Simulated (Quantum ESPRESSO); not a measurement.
Consider Pt (Fm-3m), space group Fm-3m.

```
Pt
1.0
     0.00000    1.94446    1.94446
     1.94446    0.00000    1.94446
     1.94446    1.94446    0.00000
Pt
1
Direct
  0.00000 0.00000 0.00000
```

Computed with Quantum ESPRESSO 7.5: DFT LDA, scalar-relativistic, plane waves, PseudoDojo 0.4.1 norm-conserving pseudopotentials. Settings: cutoff 1034 eV, cold occupations, smearing width 0.2721 eV, n Wannier 9, projections Pt: s;p;d, frozen window top 2.5 eV over the Fermi level, coarse k mesh 12×12×12, 6×6×6 q-mesh, 12×12×12 k-mesh, fine q mesh 10×10×10, fine mesh 20×20×20, delta width 0.15 eV, window 0.61 eV. The resistivity rests on one fine mesh, a coarse one, and its convergence is untested: it is no result for this metal. Spin–orbit coupling is left out, though Pt is heavy. The q mesh of ph.x (6×6×6), the k mesh and smearing of the ground state (12×12×12) and EPW's coarse k mesh (12×12×12) were not varied.

Predict the a2F against phonon energy.

λ = 2∫α²F(ω)/ω dω weights soft modes most: the lower half of the spectrum holds 41 % of the area but 58 % of λ. Twice the integral of α²F/ω over this curve gives λ = 0.49, half of it from below 11.6 meV. The most distinct maxima of the a2F lie at 8.5, 12.3, 17.4 and 22.6 meV, the highest at 12.3 meV.

The a2F by phonon energy; read off at these points:

```
phonon energy (meV)     a2F
                0.1       0
                0.7       0
                1.6  7.0e-4
                2.3  0.0126
                3.0  0.0241
                3.8  0.0203
                4.5  0.0729
                5.2  0.0688
                6.1  0.0811
                6.7  0.0779
                7.6  0.0895
                8.3   0.188
                8.5   0.195
                9.0   0.124
                9.9  0.0962
               10.5   0.203
               11.2   0.249
               12.1   0.296
               12.3   0.346
               12.8   0.289
               13.4   0.240
               14.3   0.244
               14.8   0.266
               15.0   0.243
               15.6   0.154
               16.5  0.0942
               17.2   0.176
               17.4   0.183
               17.9   0.112
               18.8  0.0675
               19.4  0.0285
               20.1  0.0485
               21.0  0.0615
               21.7  0.0853
               22.6   0.154
               23.2  0.0999
               23.9  0.0602
               24.8  0.0171
               25.4  0.0022
               26.1  1.0e-4
               27.0       0
               27.7       0
```

Wall times in the study that this comes from, which may hold more runs than are used here (LDA, Pt, 1 atom, cutoff 1034 eV), all on 16 MPI ranks of Arm Neoverse V2, shared host:

| program | run | k-mesh | q-mesh | fine q-mesh | dense mesh | wall time |
| --- | --- | --- | --- | --- | --- | --- |
| Quantum ESPRESSO's pw.x | cell relaxation | 12×12×12 | – | – | – | 6 s |
| Quantum ESPRESSO's pw.x | SCF | 12×12×12 | – | – | – | 2.1 s |
| Quantum ESPRESSO's ph.x | phonons by linear response | 12×12×12 | 6×6×6 | – | – | 18 min |
| Quantum ESPRESSO's pw.x | bands at fixed density | – | – | – | – | 2.3 s |
| Quantum ESPRESSO's pw.x | states at fixed density | 12×12×12 | – | – | – | 57 s |
| Quantum ESPRESSO's epw.x | Wannier functions and couplings on the coarse meshes | 12×12×12 | 6×6×6 | – | – | 28 min |
| Quantum ESPRESSO's epw.x | Eliashberg function and coupling | 12×12×12 | 6×6×6 | 10×10×10 | 20×20×20 | 6.3 min |
| Quantum ESPRESSO's epw.x | resistivity from the Boltzmann equation | 12×12×12 | 6×6×6 | 12×12×12 | 24×24×24 | 9 min |
| Quantum ESPRESSO's epw.x | resistivity from the Boltzmann equation (altered settings) | 12×12×12 | 6×6×6 | 8×8×8 | 8×8×8 | 2.4 min |

Each time is that of one step. Some steps read the files of earlier runs, which need not all be listed here.

[The logs of pw.x and epw.x are selected lines.]

[Logs are printed without paths, hosts, clocks, repeated set-up lines and the standing remarks that a program may print on its own settings, such as how far it seeks lower states.]

[Hosts, paths, dates, database ids (printed as entryN), source tags and the programs' standing remarks are cut or masked in the printed files.]
